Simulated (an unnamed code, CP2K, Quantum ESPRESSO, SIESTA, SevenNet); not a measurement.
**Amorphous ZrO2 at 5.20 g/cm³ (84 atoms): relaxed, then solved by several programs**

Aim: relax amorphous ZrO2 at 5.20 g/cm³ (84 atoms), then compare forces, pressure and levels from several programs at that geometry.

All numbers are calculated, not measured.

## (1) The cell

The cell holds 84 atoms (28 Zr and 56 O), with edges of 10.33, 10.33 and 10.33 Å. Recipe: 84 atoms (28 Zr, 56 O) placed at random at 5.2 g/cm³, melted at 5000 K for 10 ps at fixed volume with the Morse and Coulomb pair potential with partial charges (Pedone, Malavasi, Menziani, Cormack and Segre, J. Phys. Chem. B 110, 11780 (2006)). Quenched from 5000 K to 300 K at 50 K/ps and fixed volume, held 5 ps, then minimised at fixed cell. Then the atoms were relaxed with SevenNet 0 in the fixed cell. Then the atoms were relaxed with CP2K double zeta, PBE.

## (2) The relaxation

CP2K double zeta (DZVP-MOLOPT-SR, GTH-PBE potentials, 480 Ry; k-points Γ) took 55 geometry steps and reached its thresholds. It started from the geometry that SevenNet 0 had relaxed.

Hardware: 8 threads of Arm Neoverse V2, shared host.

```tsv
	before	after
energy (meV/atom)	0	-4.6
Zr-O bonds under 2.82 Å	177 at 2.171 Å	178 at 2.171 Å
```

Atoms moved by 0.06 Å r.m.s. and 0.21 Å at most, with the common shift taken off.

## (3) Local order after relaxation

Density 5.20 g/cm³, 13.12 Å³ an atom.

g(r), total and by pair (bins of 0.2 Å):

```tsv
r (Å)	total	O-O	O-Zr	Zr-Zr
1.90	0.13	0.00	0.29	0.00
2.10	3.37	0.00	7.58	0.00
2.30	1.01	0.00	2.27	0.00
2.50	0.47	0.61	0.45	0.00
2.70	1.20	2.62	0.08	0.00
2.90	1.25	2.75	0.07	0.00
3.10	0.79	1.55	0.17	0.23
3.30	0.93	1.20	0.25	2.56
3.50	0.93	0.75	0.66	2.74
3.70	0.84	0.48	0.93	1.95
3.90	1.03	0.64	1.13	2.21
4.10	1.16	1.24	1.03	1.28
4.30	1.04	0.73	1.42	0.73
4.50	0.82	0.56	1.21	0.33
4.70	1.08	0.68	1.62	0.46
4.90	0.96	0.79	1.22	0.65
5.10	1.04	1.18	0.97	0.77
```

Bonds by pair of elements; cutoffs follow the first minimum of g(r), held within bounds set by covalent radii, and pairs that aren't listed don't count as bonded:

```tsv
pair A-B	cutoff (Å)	bonds	mean length (Å)	spread (Å)	shortest (Å)	B about A	A about B
O-Zr	2.82	178	2.17	0.132	1.91	3.18	6.36
```

How many atoms have how many bonded neighbours:

```tsv
element	mean	2	3	4	6	7	8
O	3.18	3	40	13	0	0	0
Zr	6.36	0	0	0	19	8	1
```

Bond angles, per cent of each kind in bins of 5°:

```tsv
angle (°)	O-Zr-O	Zr-O-Zr
60–65	0.2	0.0
65–70	5.0	0.0
70–75	9.4	0.0
75–80	14.1	0.5
80–85	8.7	1.0
85–90	9.8	0.5
90–95	7.5	5.5
95–100	4.2	14.4
100–105	4.2	18.4
105–110	4.6	12.9
110–115	2.7	5.0
115–120	2.7	6.5
120–125	3.5	8.5
125–130	1.2	7.0
130–135	3.1	4.5
135–140	1.0	6.0
140–145	3.5	5.0
145–150	3.5	1.5
150–155	2.3	1.5
155–160	3.1	1.0
160–165	2.9	0.5
165–170	1.9	0.0
170–175	0.6	0.0
175–180	0.2	0.0
```

Bond angles (no mean is given where the spread exceeds 20°):

```tsv
angle	count	mean (°)	spread (°)
O-Zr-O	481	-	-
Zr-O-Zr	201	114	17
```

Bond length by coordination (bonds to H left out):

```tsv
element	coordination	atoms	mean bond length (Å)
O	2	3	1.99
O	3	40	2.14
O	4	13	2.27
Zr	6	19	2.15
Zr	7	8	2.20
Zr	8	1	2.26
```

For some of the pairs, g(r) has its first main peak near 2.9 Å (O-O), 2.1 Å (O-Zr) and 3.4 Å (Zr-Zr). By these cutoffs 71 % of O atoms have 3 and 68 % of Zr atoms have 6 bonded neighbours. Bonds at O atoms with 2 neighbours average 1.99 Å, against 2.27 Å at those with 4.

## (4) The plane-wave reference

Quantum ESPRESSO 7.5: Kohn-Sham DFT, PBE, SSSP efficiency 1.3.0 pseudopotentials, plane waves. Its input for the relaxed cell:

```
&control
  calculation = 'scf'
  pseudo_dir = './pseudo'
  outdir = './tmp'
  disk_io = 'none'
  tprnfor = .true.
  tstress = .true.
/
&system
  ibrav = 0
  nat = 84
  ntyp = 2
  ecutwfc = 60
  ecutrho = 480
  nosym = .true.
  occupations = 'smearing'
  smearing = 'fd'
  degauss = 0.003675
/
&electrons
  conv_thr = 4.2e-07
  electron_maxstep = 100
  mixing_beta = 0.4
  mixing_mode = 'plain'
  diagonalization = 'david'
/
ATOMIC_SPECIES
Zr 91.224 Zr.upf
O 15.999 O.upf
CELL_PARAMETERS angstrom
10.32830 0.00000 0.00000
0.00000 10.32830 0.00000
0.00000 0.00000 10.32830
ATOMIC_POSITIONS crystal
Zr 0.88893 0.37514 0.53718
Zr 0.76097 0.86591 0.83658
Zr 0.68427 0.48876 0.79566
[... 79 atom lines left out ...]
O 0.50676 0.68163 0.38990
O 0.57601 0.16590 0.56420
K_POINTS gamma
```

It took 2.1 min on 8 MPI ranks of Arm Neoverse V2, shared host; peak memory 4.1 GiB; 17 min of CPU time.

## (5) All levels at this geometry

CPU times are from a shared host and are rough.

```
                level                    basis or training data  k-points  own r.m.s. force (meV/Å)  difference from the reference (meV/Å)  pressure (GPa)  Kohn-Sham gap (eV)  CPU time  memory (GiB)
              QE, PBE   plane waves, SSSP efficiency, 60/480 Ry         Γ                        54                                      -           -2.99                3.45    17 min           4.1
CP2K triple zeta, PBE     TZV2P-UZH, GTH-PBE potentials, 600 Ry         Γ                        69                                     51           -0.89                3.51         -             -
      SIESTA DZP, PBE  DZP orbitals, shift 0.01 Ry, mesh 400 Ry         Γ                       146                                    141           -0.53                3.23         -             -
           SevenNet 0        trained on PBE(+U) plane-wave data         -                       157                                    150            1.27                   -         -             -
```

The gap is the spacing of the highest filled and lowest empty Kohn-Sham level on the mesh; a dash marks partly filled levels, a spacing under 0.15 eV or a method without such levels.

## (6) What came out

Relaxation in the fixed cell lowers the energy by 5 meV/atom at its own level and moves atoms by up to 0.21 Å. By the cutoffs of the final cell 1 bond formed and 0 were lost, leaving 178. The reference finds an r.m.s. force of 54 meV/Å there and a pressure of -2.99 GPa, at a geometry that CP2K double zeta made.

Forces differ from the reference's by 51 meV/Å (CP2K triple zeta, PBE), 141 meV/Å (SIESTA DZP, PBE) and 150 meV/Å (SevenNet 0). CP2K double zeta is at its own minimum here, so the reference's force is itself a measure of how the two differ. Pressures lie +4.3 GPa (SevenNet 0), +2.1 GPa (CP2K triple zeta, PBE) and +2.5 GPa (SIESTA DZP, PBE) from the reference's. The highest filled and lowest empty levels lie 3.45 eV apart in the reference, against 3.51 eV in CP2K triple zeta, PBE and 3.23 eV in SIESTA DZP, PBE. By these cutoffs 71 % of O atoms have 3 and 68 % of Zr atoms have 6 bonded neighbours.

Caveats: The density was set by the recipe and held. One sample of a disordered cell; defect or tail levels can set the gap. Gaps are read on the mesh, which holds the band edges only if they fold onto it, and semilocal functionals tend to put them under measured ones. The quench rate of 50 K/ps is many orders above laboratory rates, so the cell is likely richer in defects and strain than a real sample. The reference samples only Γ, in a cell whose shortest periodic width is 10 Å. The plane-wave runs aren't exact: their cutoffs and mesh weren't converged further here. SIESTA's automatically made basis is far from complete, and its potentials were converted by us (checked for H, C, O, Si, Ge and Ca alone). Where levels are smeared, the DFT runs use Fermi–Dirac occupations at 580 K (0.05 eV), and energies are free energies.

[Logs are printed without paths, hosts, clocks, repeated set-up lines and the standing remarks that a program may print on its own settings, such as how far it seeks lower states.]

[Hosts, paths, dates, database ids (printed as entryN), source tags and the programs' standing remarks are cut or masked in the printed files.]
